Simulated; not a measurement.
# Pt_Ga in GaN (F-43m), charge 0, part 2 of 2

One charge state (0) of a substitutional impurity in GaN (F-43m), run in a cell of 54 host atoms with 1 Ga taken out and 1 Pt put in.

Plane-wave PAW DFT, r2SCAN; relaxation and single points of a defect supercell.

So far: Set-up; Relaxing the atoms, r2SCAN.

## (3) Single point on the relaxed structure

Level of this step: plane-wave PAW DFT, r2SCAN; single point of a neutral defect supercell on the structure relaxed with r2SCAN; PAW set soft_1.

This run also reports how far each state near the gap is spread, and the spin density at the nuclei.

The input, q0_M1.point/input.yaml:

```yaml
crystal:
  checkpoint: "../q0_M1.relax.run"
  host: checkpoint
basis:
  ecutwfc: 500
  xc_grid: 2
hamiltonian:
  xc: r2scan
  pseudopotentials: { kind: paw, paw: { folder: soft_1 } }
kpoints:
  mp_grid: { grid: [2, 2, 2], shift: [0.5, 0.5, 0.5] }
magnetization:
  spin_polarized: true
  initial_magnetization: 1
  spin_locking: { lock_magnetization: hard }
scf:
  occupations: { method: fixed }
  max_iter: 60
output:
  forces: true
  eigenvalues: true
  charged_corrections:
    epsilon: 6.0
    static_epsilon: 10.56
    defect_position: [0.333333, 0.666667, 0.666667]
  eigenstates: { localisation: true }
  populations: true
  efg: {}
  band_densities: [{ bands: [v1, v1] }, { bands: [c1, c1] }]
  write_density: true
  write_potential: true
  volumetric_format: npy
checkpoint:
  read: "../q0_M1.relax.run"
  write: "../q0_M1.point.run"
  compress: false
  write_wavefunctions: false
  write_every: 100000
```

Started as:

```sh
$ dft run input.yaml --threads 4 --pin off --max-ram 15073MiB --backend cpu --events-out ev --progress --plain --runs-dir out
```

Numbers of over 12 decimals in the logs are rounded to 6 here.

The program printed:

```text
[...]
crystal.checkpoint: the structure is that of <dir>, a `relax` run, at its step 8: its result, under r2scan at a charge of 0 e; 54 atoms read, 0 with a starting moment; crystal.structure_sha256 for this input is
Pt: output.efg is read without spin–orbit coupling, which moves field gradients at and beside such atoms by some per cent and up to a factor of two; PAW files take it under magnetization.noncollinear and magnetization.spin_orbit
[...]
Crystal: 54 atoms, lattice volume = 614.353 Å³
Basis set: ecut = 500 eV, 15593 PW (Γ), exchange–correlation on 144×144×144 points (8 copies of the dense FFT grid, shifted against one another)
Bands: 300, of which v1, the nominal top of the filled ones, is band 246 counted from 1 (245 counted from 0)
Symmetry: 1 space group operations
[...]
k-points: 4 of 8 (time reversal used)
[...]
Stability of the state it starts from, as read at its close in the collinear treatment: not read, because the mixer in use, unlike msr1, does not test its closes by its own steps (another_mixer); its run was given moments
Starting moments: Σ|m| = 1 μB on 54 of 54 sites; this step starts from the density that it was given
[...]
SCF iter   1: F=—  HF=-121504.349123 eV  |F-HF|=—  |Δ(HF+E_count)|=         —  Δρ=1.44e-6 (↑1.44e-6 ↓1.32e-6)  dr2=2.00e-8  dr2_τ=4.20e-10  dr2_m=4.73e-10  M=1.000 μB ∫|m|=2.375 μB  β_m=1.20  ethr=1.29e-11  ⟨swp⟩=3.2  Hψ=5902  notcnv=0
[...]
SCF iter   2: F=-121504.349124 eV  HF=-121504.349124 eV  |F-HF|=2.88e-8  |Δ(HF+E_count)|=   3.43e-8  Δρ=1.05e-6 (↑1.05e-6 ↓9.66e-7)  dr2=1.18e-8  dr2_τ=2.31e-10  dr2_m=3.17e-10  M=1.000 μB ∫|m|=2.375 μB  ethr=4.07e-12  ⟨swp⟩=6.0  Hψ=12251  notcnv=0
SCF 1 converged in 2 iterations: F = -121504.349124 eV  dr2 = 1.18e-8
[...]
this state was not tested for a lower state beside it, because the mixer in use, unlike msr1, does not test its closes by its own steps (another_mixer; see scf.mixing.algorithm and scf.lower_state_search)
SCF converged after 2 iterations
Magnetization: 1.0000 μB (246.0000 up, 245.0000 down)
Absolute magnetization: 2.4173 μB (∫|ρ↑−ρ↓|, with the PAW one-centre terms)
[...]
Per-site moments (μB) at R_I (Å): [(0.000108855, 0.803413), (-0.000413332, 0.803489), (7.438318121573076e-5, 0.803412), [... 51 left out ...]
Free energy (F): -121504.349124 eV
[...]
Internal energy: -121504.349124 eV  (E = F + TS)
E sigma→0 (E₀):  -121504.349124 eV
Fermi energy:    10.795973 (↑ 10.779220, ↓ 10.795973) eV
[...]
--- Forces (eV/Å), atoms counted from 1 ---
  atom   1  Ga     0.00095147     0.00009386    -0.00083000
  atom   2  N      0.00093508    -0.00016670    -0.00005403
  [... 2 atoms left out ...]
  atom   5  Ga     0.00318696    -0.00397288    -0.00010395
  [... 7 atoms left out ...]
  atom  13  Ga     0.00209639    -0.00156109    -0.00397163
  [... 3 atoms left out ...]
  atom  17  Ga     0.00104152    -0.00352203    -0.00150872
  atom  18  N     -0.00253224    -0.00051208     0.00283304
  [... 2 atoms left out ...]
  atom  21  Ga     0.00029461     0.00086748     0.00003700
  [... 3 atoms left out ...]
  atom  25  Ga     0.00140403     0.00079120    -0.00061720
  [... 4 atoms left out ...]
  atom  30  N     -0.00216767     0.00201037    -0.00167082
  [... 3 atoms left out ...]
  atom  34  N      0.00164499    -0.00199521     0.00182478
  atom  35  Pt     0.00048482    -0.00125329    -0.00403247
  atom  36  N      0.00208277     0.00177923     0.00557869
  [... 18 atoms left out ...]
  max |Σ_I F_I| component: 6.95e-3 eV/Å
--- PAW observables at the nuclei: V_zz in 10²¹ V/m², potentials from the cell's mean, atoms counted from 1 ---
  [... 8 lines on atoms farther from the defect left out ...]
  atom   5  Ga V_zz =    -1.351261   η = 0.3207   by run symmetry: allowed
            electrostatic potential = -4135.648517 V   contact ρ = 191345.431179 e/Å³   contact ρ_s (e/Å³): all electrons +0.349293, valence +0.343027
  [... 14 lines on atoms farther from the defect left out ...]
  atom  13  Ga V_zz =    -1.350246   η = 0.3350   by run symmetry: allowed
[...]
atom  17  Ga V_zz =    -1.253520   η = 0.4376   by run symmetry: allowed
[...]
atom  18  N  V_zz =    +2.351340   η = 0.0662   by run symmetry: allowed
[...]
atom  21  Ga V_zz =    -1.318649   η = 0.4770   by run symmetry: allowed
[...]
atom  25  Ga V_zz =    -1.308378   η = 0.4616   by run symmetry: allowed
[...]
atom  30  N  V_zz =    +2.401698   η = 0.0866   by run symmetry: allowed
[...]
atom  34  N  V_zz =    +2.406481   η = 0.0897   by run symmetry: allowed
[...]
atom  35  Pt V_zz =    +3.809931   η = 0.3997   by run symmetry: allowed
[...]
atom  36  N  V_zz =    +2.558729   η = 0.0100   by run symmetry: allowed
[...]
--- Band table (eV; the first three rows and the last of 8) ---
[...]
[... further k-points left out ...]
--- Löwdin populations: 54 sites ---
  site symbol       q [e]    m [muB]
     0     Ga     12.1620     0.0002
     1      N      5.8057    -0.0005
  [... 2 atoms left out ...]
     4     Ga     12.1812     0.0063
  [... 7 atoms left out ...]
    12     Ga     12.1811     0.0063
  [... 3 atoms left out ...]
    16     Ga     12.1796     0.0051
    17      N      5.7761    -0.2735
  [... 2 atoms left out ...]
    20     Ga     12.1818     0.0015
  [... 3 atoms left out ...]
    24     Ga     12.1816     0.0014
  [... 4 atoms left out ...]
    29      N      5.7746     0.2545
  [... 3 atoms left out ...]
    33      N      5.7743     0.2522
    34     Pt     16.9615     0.4581
    35      N      5.7689     0.2087
  [... 18 atoms left out ...]
  spilling = 0.001884 (of n_electrons = 491.000000)
--- Band densities, each state counted as filled ---
  window                                       electrons  max residual (eV)  cut levels
  bands: [v1, v1]                    1.000000 + 1.000000             6.8e-5           0
  bands: [c1, c1]                    1.000000 + 1.000000             7.1e-5           0
```

It took 2.3 min on 4 threads of Intel Xeon Platinum 8259CL at 2.50GHz (Skylake/Cascade Lake), shared host; peak memory 4.8 GiB.

States next to the filling edge at the first k-point, on the run's own zero (eigenstates.tsv). The participation number counts the atoms that a state is spread over, of 54; bands count from 0.

| spin | band | energy (eV) | occupation | participation | largest share on | share |
| --- | --- | --- | --- | --- | --- | --- |
| down | 239 | 9.056 | 1.00 | 35.0 | N24 | 0.04 |
| down | 240 | 9.465 | 1.00 | 15.1 | Pt35 | 0.22 |
| down | 241 | 9.468 | 1.00 | 22.0 | Pt35 | 0.16 |
| down | 242 | 9.542 | 1.00 | 14.5 | Pt35 | 0.22 |
| down | 243 | 9.552 | 1.00 | 22.1 | Pt35 | 0.14 |
| down | 244 | 10.796 | 1.00 | 4.9 | Pt35 | 0.37 |
| down | 245 | 11.551 | 0.00 | 4.4 | Pt35 | 0.44 |
| down | 246 | 11.811 | 0.00 | 4.3 | Pt35 | 0.42 |
| down | 247 | 12.585 | 0.00 | 52.8 | Pt35 | 0.03 |
| down | 248 | 14.335 | 0.00 | 52.5 | N36 | 0.03 |
| down | 249 | 14.422 | 0.00 | 49.2 | N10 | 0.03 |
| up | 240 | 9.381 | 1.00 | 10.2 | Pt35 | 0.27 |
| up | 241 | 9.392 | 1.00 | 10.2 | Pt35 | 0.27 |
| up | 242 | 9.498 | 1.00 | 31.3 | Pt35 | 0.05 |
| up | 243 | 9.518 | 1.00 | 30.8 | N28 | 0.05 |
| up | 244 | 10.541 | 1.00 | 4.9 | Pt35 | 0.39 |
| up | 245 | 10.779 | 1.00 | 5.3 | Pt35 | 0.35 |
| up | 246 | 11.588 | 0.00 | 4.5 | Pt35 | 0.40 |
| up | 247 | 12.528 | 0.00 | 53.0 | Pt35 | 0.02 |
| up | 248 | 14.260 | 0.00 | 49.2 | Pt35 | 0.05 |
| up | 249 | 14.396 | 0.00 | 49.9 | N10 | 0.03 |
| up | 250 | 14.485 | 0.00 | 49.0 | Ga11 | 0.03 |

Under r2SCAN at the first k-point of a 2×2×2 shifted mesh, the highest filled state is spin down, spread over 5 of 54 atoms, and the lowest empty one, 0.75 eV above it, is spin down, spread over 4 of 54 atoms.

Löwdin populations of the atoms near the centre, and their excess over far atoms of the same element, which can also hold differences between inequivalent host sites (the log counts sites from 0):

| atom | distance from the centre (Å) | electrons | excess |
| --- | --- | --- | --- |
| Pt35 | 0.06 | 16.962 | - |
| N18 | 2.08 | 5.776 | -0.031 |
| N30 | 2.09 | 5.775 | -0.032 |
| N34 | 2.10 | 5.774 | -0.032 |
| N36 | 2.11 | 5.769 | -0.038 |
| Ga5 | 3.19 | 12.181 | 0.019 |
| Ga13 | 3.19 | 12.181 | 0.019 |
| Ga17 | 3.19 | 12.180 | 0.017 |

The largest moments in the atoms' spheres: Pt35 0.35, N18 -0.17, N30 0.16, N34 0.16, N36 0.13, N32 0.03 μB.

Spin density in the ac plane at fractional y = 0.667, through the centre, with atoms of Ga and Pt within 0.45 Å of it.

Ten even steps from '_' (-0.22 e/Å³) to '@' (0.42 e/Å³), each cell a mean:
```
------------------------------------------------------
------------------------------------------------------
------------------------------------------------------
------------====--------------------------------------
------::----==++==------------------------------------
------::::--==####==----==----------------------------
--------::--::__++****--------------------------------
------------==::..**@@**::----------------------------
------------==##%%##++..__::--------------------------
--------------==++**@@==__..::------------------------
----------------==--====::::::------------------------
--------------------------::--------------------------
----------------------====----------------------------
------------------------==----------------------------
------------------------------------------------------
------------------------------------------------------
------------------------------------------------------
------------------------------------------------------
------------------------------------------------------
------------------------------------------------------
------------------------------------------------------
------------------------------------------------------
------------------------------------------------------
------------------------------------------------------
```
Columns run along a (9.5 Å), rows up along c (9.5 Å). Atoms in or near the plane, at fractional coordinates: Ga at (0.00, 0.00), Ga at (0.00, 0.33), Ga at (0.00, 0.67), Ga at (0.33, 0.00), Ga at (0.33, 0.33), Pt at (0.34, 0.67), Ga at (0.67, 0.00), Ga at (0.67, 0.33), Ga at (0.67, 0.67).

Valence density in the ac plane at fractional y = 0.667, through the centre, with atoms of Ga and Pt within 0.45 Å of it. It is the smooth field of the valence electrons, not physical close to the nuclei.

Ten steps, logarithmic in the rise over the least value, from '0' (0 e/Å³) to '9' (36 e/Å³), each cell a mean:
```
873100026873100026973100026
332100001332100001342100001
111100000111100000111100000
122100000112210000112110000
122211111112221000122221000
122221234322221122112321122
521111356642111246522221246
962111257764111148962111159
973100136775210026973100026
342100013555210001342100001
111100001222100000111100000
112110000111100000112110000
122221000112210000122221000
112321112112221112112321122
522221246522222246522221246
962111159962111148962111159
973100026973100026973100026
342100001442100001342100001
111100000111100000111100000
112110000112110000112110000
122221000122221000122221000
112321122112321122112321122
522221247522221246522221247
962111159962111149962111159
```
Columns run along a (9.5 Å), rows up along c (9.5 Å). Atoms in or near the plane, at fractional coordinates: Ga at (0.00, 0.00), Ga at (0.00, 0.33), Ga at (0.00, 0.67), Ga at (0.33, 0.00), Ga at (0.33, 0.33), Pt at (0.34, 0.67), Ga at (0.67, 0.00), Ga at (0.67, 0.33), Ga at (0.67, 0.67).

Electrostatic potential energy in the ac plane at fractional y = 0.667, through the centre, with atoms of Ga and Pt within 0.45 Å of it. With pseudopotentials it is smooth inside the atoms' cores, unlike the true potential.

Values in eV, 13 rows by 16 columns, each cell a mean:
```
 32   8   9  11   6  27  18   5  12   6  21  30   3  11   9  12
  7   5  11  12  12   8   5   9  12  12   9   6   6  12  12  11
  9   4   9   9   1   5   9   4  10   6   7   9   1   9   7   6
 17   6  10   3 -16 -16  -6   9   8   7  30  11   6   8   3  27
 45   9  10  10 -11 -16 -16  -1  11   6  34  39   4  11   6  24
  8   4   9  13   9  -4 -10   1  12  11   7   7   4  11  12   7
 11   5   9  11  10  11   9   9  12  10  11   9   4  11  10  10
  8   4   4   5   9  11   6   4   8   4  14   6   3   7   3  14
 44   7  10   7  21  48  17   8  11   7  45  34   5  11   5  35
 18   5   8  12   6  15  12   5  12   9  10  18   3  11  11   7
 10   6  11  12  11  10   7   9  12  12  11   8   7  11  11  11
  7   2   4   6   5   6   6   0   9   4   6   7   0   7   4   6
 33   6  10   6  24  42  11   9   9   9  43  21   6  10   4  37
```
Columns run along a (9.5 Å; values clipped at the 3rd and 97th percentile), rows up along c (9.5 Å). Atoms in or near the plane, at fractional coordinates: Ga at (0.00, 0.00), Ga at (0.00, 0.33), Ga at (0.00, 0.67), Ga at (0.33, 0.00), Ga at (0.33, 0.33), Pt at (0.34, 0.67), Ga at (0.67, 0.00), Ga at (0.67, 0.33), Ga at (0.67, 0.67).

From the caveats of place-levels on the r2SCAN run of this state at a 2×2×2 shifted mesh, each cut to its opening words:

- charge 0 (1 μB): its alignment with the host at atomic sites is doubtful: the mean over the far sites moves by +0.0557 eV from their farther parts to their nearer, more than [...]
- charge 0 (1 μB): flagged: stability check not made

## (4) What came out

| Item | Value |
| --- | --- |
| charge | 0 |
| total moment | 1.00 μB, locked in the input |
| energy gained in the first finished relaxation of this state as set up | 2.06 eV, from the randomly displaced start |
| largest displacement from the ideal sites | 0.16 Å |
| neighbours of Pt35 | N 2.07, N 2.09, N 2.09, N 2.13, Ga 3.14, Ga 3.16, Ga 3.17, Ga 3.18, Ga 3.18, Ga 3.20, Ga 3.20, Ga 3.22 Å |
| move of Pt35 off its site | 0.06 Å |
| highest filled state at the first k-point | spin down, spread over 5 of 54 atoms |
| lowest empty state at the first k-point | 0.75 eV above it, spin down, spread over 4 of 54 atoms |
| largest moment in an atom's sphere | 0.35 μB on Pt35 |

What this shows: At charge 0 the cell relaxes by 2.06 eV from its start (a figure that depends in part on that start) in its first finished relaxation; after the last one (r2SCAN) atoms stand up to 0.16 Å from the ideal sites; at the first k-point the highest filled state is spread over 5 of 54 atoms and the lowest empty one lies 0.75 eV above it. place-levels (r2SCAN) holds charge 0 at 1 μB, and puts (+1/0) at 0.87 eV and (0/−1) at 1.75 eV above the valence top, with a gap of 2.17 eV. The energy fell by 2.059 eV from the randomly displaced start; against the sites as typed, N36 ends farthest off, by 0.16 Å, once the mean shift is taken out. Limits: r2SCAN makes the gap too small and tends to spread out bound carriers; spin–orbit coupling, which can matter with heavy atoms, is left out.

[Logs are printed without paths, hosts, clocks, repeated set-up lines and the standing remarks that a program may print on its own settings, such as how far it seeks lower states.]

[Hosts, paths, dates, database ids (printed as entryN), source tags and the programs' standing remarks are cut or masked in the printed files.]

[A defect's name tells the site on which it was built; relaxed atoms can leave that site.]

[For some hosts the program warned that the k-mesh of the response run may be too coarse for force constants and the static dielectric constant; such warnings are not shown here.]
